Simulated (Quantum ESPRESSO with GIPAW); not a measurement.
# 1H and 35Cl NMR of MgH12Cl2O6 (Bischofite), calculated

Aim: the magnetic shielding of every site in MgH12Cl2O6 (Bischofite).

Calculated with Quantum ESPRESSO with GIPAW 8.0dev (patched build); DFT, PBEsol, plane-wave PAW (pslibrary 1.0.0 recipes), scalar-relativistic, GIPAW; a patched development version of the program.

### Step 1. Starting point

It takes space group C2/m (No. 12, monoclinic). Conventional cell: a = 9.861 Å, b = 7.107 Å, c = 6.074 Å, α = 90.00°, β = 93.76°, γ = 90.00°. Cl has 3 H at 2.16 to 2.20 Å nearest. Mg has 6 O at 2.06 to 2.07 Å nearest. Nearest to O lie 2 H at 0.98 to 0.99 Å and 1 Mg at 2.07 Å. O has 2 H at 0.98 to 0.99 Å and 1 Mg at 2.06 Å nearest. Nearest to H lie 1 O at 0.98 Å. Nearest to H lie 1 O at 0.99 Å. Farther neighbours and most contacts between anions are not listed.

The cell is an entry of the Crystallography Open Database; it need not be the form that is stable at ambient conditions.

This structure had its atoms relaxed beforehand (DFT, PBEsol, plane-wave PAW (pslibrary 1.0.0 recipes), Quantum ESPRESSO with GIPAW), starting from the database entry, since shieldings follow bond lengths closely.

### Step 2. The SCF step

First the ground state. The response equations take the occupied wavefunctions as exact, so conv_thr is set much tighter than for an energy. No empty states are asked for: the response is solved without them. The mesh has a spacing of 0.37 Å⁻¹ at most. The PAW files were made with ld1.x from the pslibrary 1.0.0 recipes, with GIPAW reconstruction switched on.

scf.in

```
&control
  calculation = 'scf'
  prefix = 'x'
  outdir = './tmp/'
  pseudo_dir = './'
/
&system
  ibrav = 0
  nat = 21
  ntyp = 4
  ecutwfc = 65
  ecutrho = 390
  nbnd = 36
/
&electrons
  conv_thr = 1.0d-10
  mixing_beta = 0.7
  electron_maxstep = 100
/
ATOMIC_SPECIES
  Cl 35.450 Cl.pbesol-n-kjpaw_psl.1.0.0-gipaw.UPF
  Mg 24.305 Mg.pbesol-spnl-kjpaw_psl.1.0.0-gipaw.UPF
  O 15.999 O.pbesol-n-kjpaw_psl.1.0.0-gipaw.UPF
  H 1.008 H.pbesol-kjpaw_psl.1.0.0-gipaw.UPF
CELL_PARAMETERS angstrom
  4.93035000 -3.55355000 0.00000000
  4.93035000 3.55355000 0.00000000
  -0.39808521 0.00000000 6.06064022
ATOMIC_POSITIONS crystal
  Cl 0.68240486 0.68240486 0.38727177
  Cl 0.31759514 0.31759514 0.61272823
  Mg 0.00000000 0.00000000 0.00000000
  O 0.16652595 0.74658308 0.22192938
  O 0.25341692 0.83347405 0.77807062
  O 0.83347405 0.25341692 0.77807062
  O 0.74658308 0.16652595 0.22192938
  O 0.79861878 0.79861878 0.88880048
  O 0.20138122 0.20138122 0.11119952
  H 0.08099286 0.68242530 0.32011904
  H 0.31757470 0.91900714 0.67988096
  H 0.91900714 0.31757470 0.67988096
  H 0.68242530 0.08099286 0.32011904
  H 0.32651617 0.72044510 0.28471538
  H 0.27955490 0.67348383 0.71528462
  H 0.67348383 0.27955490 0.71528462
  H 0.72044510 0.32651617 0.28471538
  H 0.72616173 0.72616173 0.99189390
  H 0.27383827 0.27383827 0.00810610
  H 0.75686331 0.75686331 0.73611367
  H 0.24313669 0.24313669 0.26388633
K_POINTS automatic
  3 3 3 0 0 0
```

Command:

```sh
$ mpirun -np 4 pw.x -nk 4 -in scf.in > scf.out
```

The log of the run:

```text
using ibrav=0 with symmetry is DISCOURAGED, use correct ibrav instead

     bravais-lattice index     =            0
     lattice parameter (alat)  =      11.4848  a.u.
     unit-cell volume          =    1433.1290 (a.u.)^3
     number of atoms/cell      =           21
     number of atomic types    =            4
     number of electrons       =        72.00
     number of Kohn-Sham states=           36
     kinetic-energy cutoff     =      65.0000  Ry
     charge density cutoff     =     390.0000  Ry
     scf convergence threshold =      1.0E-10
     mixing beta               =       0.7000
     number of iterations used =            8  plain     mixing
     Exchange-correlation= SLA-PW-PSX-PSC
                           (   1   4  10   8   0   0   0)
[...]
Cl                7.00    35.45000     Cl( 1.00)
     Mg               10.00    24.30500     Mg( 1.00)
     O                 6.00    15.99900     O ( 1.00)
     H                 1.00     1.00800     H ( 1.00)

      4 Sym. Ops., with inversion, found
[...]
number of k points=    10
[...]
Dense  grid:   186367 G-vectors     FFT dimensions: (  75,  75,  75)

     Smooth grid:   101571 G-vectors     FFT dimensions: (  60,  60,  60)

     Check: negative core charge=   -0.000006

     Initial potential from superposition of free atoms

     starting charge      71.9989, renormalised to      72.0000
     Starting wfcs are   49 randomized atomic wfcs

     Self-consistent Calculation

     iteration #  1     ecut=    65.00 Ry     beta= 0.70
     Davidson diagonalization with overlap
     ethr =  1.00E-02,  avg # of iterations =  2.0

     total energy              =    -556.70495965 Ry
     estimated scf accuracy    <       2.53979886 Ry

     iteration #  2     ecut=    65.00 Ry     beta= 0.70
     Davidson diagonalization with overlap
     ethr =  3.53E-03,  avg # of iterations =  6.5

     total energy              =    -557.79735021 Ry
     estimated scf accuracy    <       1.50069368 Ry

     iteration #  3     ecut=    65.00 Ry     beta= 0.70
     Davidson diagonalization with overlap
     ethr =  2.08E-03,  avg # of iterations =  2.4

     total energy              =    -557.70871943 Ry
     estimated scf accuracy    <       0.35915812 Ry

[...]
total energy              =    -558.12784361 Ry
[...]
iteration # 23     ecut=    65.00 Ry     beta= 0.70
     Davidson diagonalization with overlap
     ethr =  5.80E-13,  avg # of iterations =  2.1

     total energy              =    -558.12784361 Ry
     estimated scf accuracy    <          1.1E-09 Ry

     iteration # 24     ecut=    65.00 Ry     beta= 0.70
     Davidson diagonalization with overlap
     ethr =  5.80E-13,  avg # of iterations =  6.3

     End of self-consistent calculation
     [one-electron energies left out]

!    total energy              =    -558.12784361 Ry
     total all-electron energy =     -3157.999664 Ry
     estimated scf accuracy    <          1.7E-11 Ry

     The total energy is the sum of the following terms:
     one-electron contribution =    -294.18095887 Ry
     hartree contribution      =     170.50901838 Ry
     xc contribution           =     -91.40537244 Ry
     ewald contribution        =    -185.36290652 Ry
     one-center paw contrib.   =    -157.68762415 Ry

     convergence has been achieved in  24 iterations
[...]
JOB DONE.
```

Elapsed: 2 min, on 4 MPI ranks of Arm Neoverse V1, shared host; peak memory 1.5 GiB.

It converged in 24 cycles to an estimated accuracy of 2e-11 Ry, on 10 irreducible k-points.

### Step 3. Magnetic response

A uniform field breaks periodicity, so gipaw.x applies it as a wave of small q and takes the limit. It solves for the first-order states, builds the induced current and gets the field at each nucleus by Biot–Savart; the PAW spheres add what the smooth waves miss near the nuclei. pawproj makes the reconstruction use the PAW data sets' own projectors.

nmr.in

```
&inputgipaw
  job = 'nmr'
  prefix = 'x'
  tmp_dir = './tmp/'
  restart_mode = 'from_scratch'
  verbosity = 'low'
  q_gipaw = 0.01
  spline_ps = .true.
  conv_threshold = 1.0d-11
  use_nmr_macroscopic_shape = .false.
  pawproj(1) = .true.
  pawproj(2) = .true.
  pawproj(3) = .true.
  pawproj(4) = .true.
/
```

Command:

```sh
$ mpirun -np 4 gipaw.x -in nmr.in > nmr.out
```

The log of the run:

```text
[banner, memory and clock lines left out]
[a note of our patched build left out]

     Parallelizing q-star over 1 images

     IMPORTANT: XC functional enforced from input :
     Exchange-correlation= PBESOL
                           (   1   4  10   8   0   0   0)
     Any further DFT definition will be discarded
     Please, verify this is what you really want

     Check: negative core charge=   -0.000006
[...]
projs nearly linearly dependent: l=0  n1,n2= 1, 2  s=  0.99970544
[...]
alpha_pv=    143.0233 eV

     spline_ps is .false., expect some extrapolation errors

     q-space interpolation up to    78.00 Rydberg

     GIPAW job: nmr
     NMR macroscopic correction: no
[...]
Computing the magnetic susceptibility     isolve=0    ethr=  0.1000E-10
     Starting from scratch
     k-point #    1 of    10      pool #  1    cpu time:       1.7
[...]
End of magnetic susceptibility calculation

     f-sum rule (1st term):
           -66.4524          0.0000          0.0464
             0.0000        -66.3132          0.0000
             0.0463         -0.0000        -66.4088

     f-sum rule (2nd term):
            -1.3285         -0.0000         -0.0463
             0.0000         -1.4638          0.0000
            -0.0462         -0.0000         -1.3658

     f-sum rule (should be   -67.7693):
           -67.7809          0.0000          0.0001
             0.0000        -67.7770          0.0000
             0.0001         -0.0000        -67.7746

[... susceptibilities left out ...]
     Contributions to the NMR chemical shifts: -------------------------------

     Macroscopic shape contribution in ppm:                    0.00
             0.0000          0.0000          0.0000
             0.0000          0.0000          0.0000
             0.0000          0.0000          0.0000

     Core contribution in ppm:

     Atom  1  Cl  pos: (  1.081829  0.000000  0.386197)  core sigma:        1049.87
     Atom  2  Cl  pos: (  0.475161  0.000000  0.611028)  core sigma:        1049.87
     Atom  3  Mg  pos: (  0.000000  0.000000  0.000000)  core sigma:         412.20
     Atom  4  O   pos: (  0.726219  0.339163  0.221314)  core sigma:         270.50
     Atom  5  O   pos: (  0.830771  0.339163  0.775911)  core sigma:         270.50
     Atom  6  O   pos: (  0.830771 -0.339163  0.775911)  core sigma:         270.50
     Atom  7  O   pos: (  0.726219 -0.339163  0.221314)  core sigma:         270.50
     Atom  8  O   pos: (  1.237534  0.000000  0.886334)  core sigma:         270.50
     Atom  9  O   pos: (  0.319456  0.000000  0.110891)  core sigma:         270.50
     Atom 10  H   pos: (  0.598351  0.351661  0.319231)  core sigma:           0.00
     Atom 11  H   pos: (  0.958639  0.351661  0.677994)  core sigma:           0.00
     Atom 12  H   pos: (  0.958639 -0.351661  0.677994)  core sigma:           0.00
     Atom 13  H   pos: (  0.598351 -0.351661  0.319231)  core sigma:           0.00
     Atom 14  H   pos: (  0.830694  0.230332  0.283925)  core sigma:           0.00
     Atom 15  H   pos: (  0.726296  0.230332  0.713300)  core sigma:           0.00
     Atom 16  H   pos: (  0.726296 -0.230332  0.713300)  core sigma:           0.00
     Atom 17  H   pos: (  0.830694 -0.230332  0.283925)  core sigma:           0.00
     Atom 18  H   pos: (  1.113221 -0.000000  0.989141)  core sigma:           0.00
     Atom 19  H   pos: (  0.443769  0.000000  0.008084)  core sigma:           0.00
     Atom 20  H   pos: (  1.179788 -0.000000  0.734071)  core sigma:           0.00
     Atom 21  H   pos: (  0.377202 -0.000000  0.263154)  core sigma:           0.00

     Bare contribution in ppm:

     Atom  1  Cl  pos: (  1.081829  0.000000  0.386197)  bare sigma:          77.40
[...]
Atom  2  Cl  pos: (  0.475161  0.000000  0.611028)  bare sigma:          77.40
[...]
Atom  3  Mg  pos: (  0.000000  0.000000  0.000000)  bare sigma:          94.79
[...]
Atom  4  O   pos: (  0.726219  0.339163  0.221314)  bare sigma:          68.88
[...]
Atom  5  O   pos: (  0.830771  0.339163  0.775911)  bare sigma:          68.88
[...]
Atom  6  O   pos: (  0.830771 -0.339163  0.775911)  bare sigma:          68.88
[...]
Atom  7  O   pos: (  0.726219 -0.339163  0.221314)  bare sigma:          68.88
[...]
Atom  8  O   pos: (  1.237534  0.000000  0.886334)  bare sigma:          70.83
[...]
Atom  9  O   pos: (  0.319456  0.000000  0.110891)  bare sigma:          70.83
[...]
Atom 10  H   pos: (  0.598351  0.351661  0.319231)  bare sigma:          17.45
[...]
Atom 11  H   pos: (  0.958639  0.351661  0.677994)  bare sigma:          17.45
[...]
Atom 12  H   pos: (  0.958639 -0.351661  0.677994)  bare sigma:          17.45
[...]
Atom 13  H   pos: (  0.598351 -0.351661  0.319231)  bare sigma:          17.45
[...]
Atom 14  H   pos: (  0.830694  0.230332  0.283925)  bare sigma:          15.29
[...]
Atom 15  H   pos: (  0.726296  0.230332  0.713300)  bare sigma:          15.29
[...]
Atom  2  Cl  pos: (  0.475161  0.000000  0.611028)  para_lq sigma:         152.71
[...]
Atom  3  Mg  pos: (  0.000000  0.000000  0.000000)  para_lq sigma:        -361.85
[...]
Atom  4  O   pos: (  0.726219  0.339163  0.221314)  para_lq sigma:        -202.30
[...]
Atom  5  O   pos: (  0.830771  0.339163  0.775911)  para_lq sigma:        -202.30
[...]
Atom  6  O   pos: (  0.830771 -0.339163  0.775911)  para_lq sigma:        -202.30
[...]
Atom  7  O   pos: (  0.726219 -0.339163  0.221314)  para_lq sigma:        -202.30
[...]
Atom  8  O   pos: (  1.237534  0.000000  0.886334)  para_lq sigma:        -202.38
[...]
Atom  9  O   pos: (  0.319456  0.000000  0.110891)  para_lq sigma:        -202.38
[...]
Atom 10  H   pos: (  0.598351  0.351661  0.319231)  para_lq sigma:           0.00
[...]
Atom 11  H   pos: (  0.958639  0.351661  0.677994)  para_lq sigma:           0.00
[...]
Atom 12  H   pos: (  0.958639 -0.351661  0.677994)  para_lq sigma:           0.00
[...]
Atom 13  H   pos: (  0.598351 -0.351661  0.319231)  para_lq sigma:           0.00
[...]
Atom 14  H   pos: (  0.830694  0.230332  0.283925)  para_lq sigma:           0.00
[...]
Atom 15  H   pos: (  0.726296  0.230332  0.713300)  para_lq sigma:           0.00
[...]
Atom 16  H   pos: (  0.726296 -0.230332  0.713300)  para_lq sigma:           0.00
[...]
Atom 17  H   pos: (  0.830694 -0.230332  0.283925)  para_lq sigma:           0.00
[...]
Atom 18  H   pos: (  1.113221 -0.000000  0.989141)  para_lq sigma:           0.00
[...]
Atom 19  H   pos: (  0.443769  0.000000  0.008084)  para_lq sigma:           0.00
[...]
Atom 20  H   pos: (  1.179788 -0.000000  0.734071)  para_lq sigma:           0.00
[...]
Atom 21  H   pos: (  0.377202 -0.000000  0.263154)  para_lq sigma:           0.00
[...]
Total NMR chemical shifts in ppm: ---------------------------------------
     (adopting the Simpson convention for anisotropy and asymmetry)-----------

     Atom  1  Cl  pos: (  1.081829  0.000000  0.386197)  Total sigma:         875.90
           891.9807          0.0000         -1.8534
            -0.0000        867.2375          0.0000
            -3.2608          0.0000        868.4880

     Cl      1    anisotropy:     24.53    eta:    0.0596
[...]
Atom  2  Cl  pos: (  0.475161  0.000000  0.611028)  Total sigma:         875.90
[... its tensor is left out ...]
     Atom  3  Mg  pos: (  0.000000  0.000000  0.000000)  Total sigma:         554.58
           553.8189          0.0000          1.0774
            -0.0000        555.5465          0.0000
             1.6856         -0.0000        554.3665

     Mg      3    anisotropy:     -2.84    eta:    0.0240
[...]
Atom  4  O   pos: (  0.726219  0.339163  0.221314)  Total sigma:         243.40
           262.8800        -27.2340         -7.9342
           -28.5995        241.2574        -11.3221
            -5.8853        -11.4381        226.0637

     O       4    anisotropy:     57.92    eta:    0.6959
[...]
Atom  5  O   pos: (  0.830771  0.339163  0.775911)  Total sigma:         243.40
[... its tensor is left out ...]
     Atom  6  O   pos: (  0.830771 -0.339163  0.775911)  Total sigma:         243.40
[... its tensor is left out ...]
     Atom  7  O   pos: (  0.726219 -0.339163  0.221314)  Total sigma:         243.40
[... its tensor is left out ...]
     Atom  8  O   pos: (  1.237534  0.000000  0.886334)  Total sigma:         250.10
           238.6439          0.0000         -2.3548
             0.0000        219.4131         -0.0000
            -2.4479          0.0000        292.2471

     O       8    anisotropy:     63.38    eta:    0.4526
[...]
Atom  9  O   pos: (  0.319456  0.000000  0.110891)  Total sigma:         250.10
[... its tensor is left out ...]
     Atom 10  H   pos: (  0.598351  0.351661  0.319231)  Total sigma:          18.43
            25.5997         -4.7931         -8.2347
            -3.9649         13.4701         -1.0816
            -9.5698         -0.3896         16.2223

     H      10    anisotropy:     19.77    eta:    0.4574
[...]
Atom 11  H   pos: (  0.958639  0.351661  0.677994)  Total sigma:          18.43
[... its tensor is left out ...]
     Atom 12  H   pos: (  0.958639 -0.351661  0.677994)  Total sigma:          18.43
[... its tensor is left out ...]
     Atom 13  H   pos: (  0.598351 -0.351661  0.319231)  Total sigma:          18.43
[... its tensor is left out ...]
     Atom 14  H   pos: (  0.830694  0.230332  0.283925)  Total sigma:          16.24
            20.6085        -12.7292          4.3581
           -13.5965         18.4811         -7.0474
             5.7928         -8.0509          9.6234

     H      14    anisotropy:     29.29    eta:    0.2050
[...]
Atom 15  H   pos: (  0.726296  0.230332  0.713300)  Total sigma:          16.24
[... its tensor is left out ...]
     Atom 16  H   pos: (  0.726296 -0.230332  0.713300)  Total sigma:          16.24
[... its tensor is left out ...]
     Atom 17  H   pos: (  0.830694 -0.230332  0.283925)  Total sigma:          16.24
[... its tensor is left out ...]
     Atom 18  H   pos: (  1.113221 -0.000000  0.989141)  Total sigma:          18.40
            20.2794         -0.0000         -9.8300
             0.0000          9.3004         -0.0000
            -8.3540          0.0000         25.6127

     H      18    anisotropy:     21.04    eta:    0.2974
[...]
Atom 19  H   pos: (  0.443769  0.000000  0.008084)  Total sigma:          18.40
[... its tensor is left out ...]
     Atom 20  H   pos: (  1.179788 -0.000000  0.734071)  Total sigma:          16.51
            10.2662         -0.0000          8.9237
            -0.0000          6.2883          0.0000
             7.1226          0.0000         32.9717

     H      20    anisotropy:     28.52    eta:    0.0752
[...]
Atom 21  H   pos: (  0.377202 -0.000000  0.263154)  Total sigma:          16.51
[... its tensor is left out ...]
```

Elapsed: 17 min, on 4 MPI ranks; peak memory 0.84 GiB; 67 min of CPU time.

(Part 1 of 2 ends here.)

[Banner, clock, file and message-heading lines were taken out of the pw.x and gipaw.x logs.]

[Logs are printed without paths, hosts, clocks, repeated set-up lines and the standing remarks that a program may print on its own settings, such as how far it seeks lower states.]

[Hosts, paths, dates, database ids (printed as entryN), source tags and the programs' standing remarks are cut or masked in the printed files.]

[Where no reference line passes its bar on scatter, no shift is given, so a measured shift of this compound may stand uncompared.]
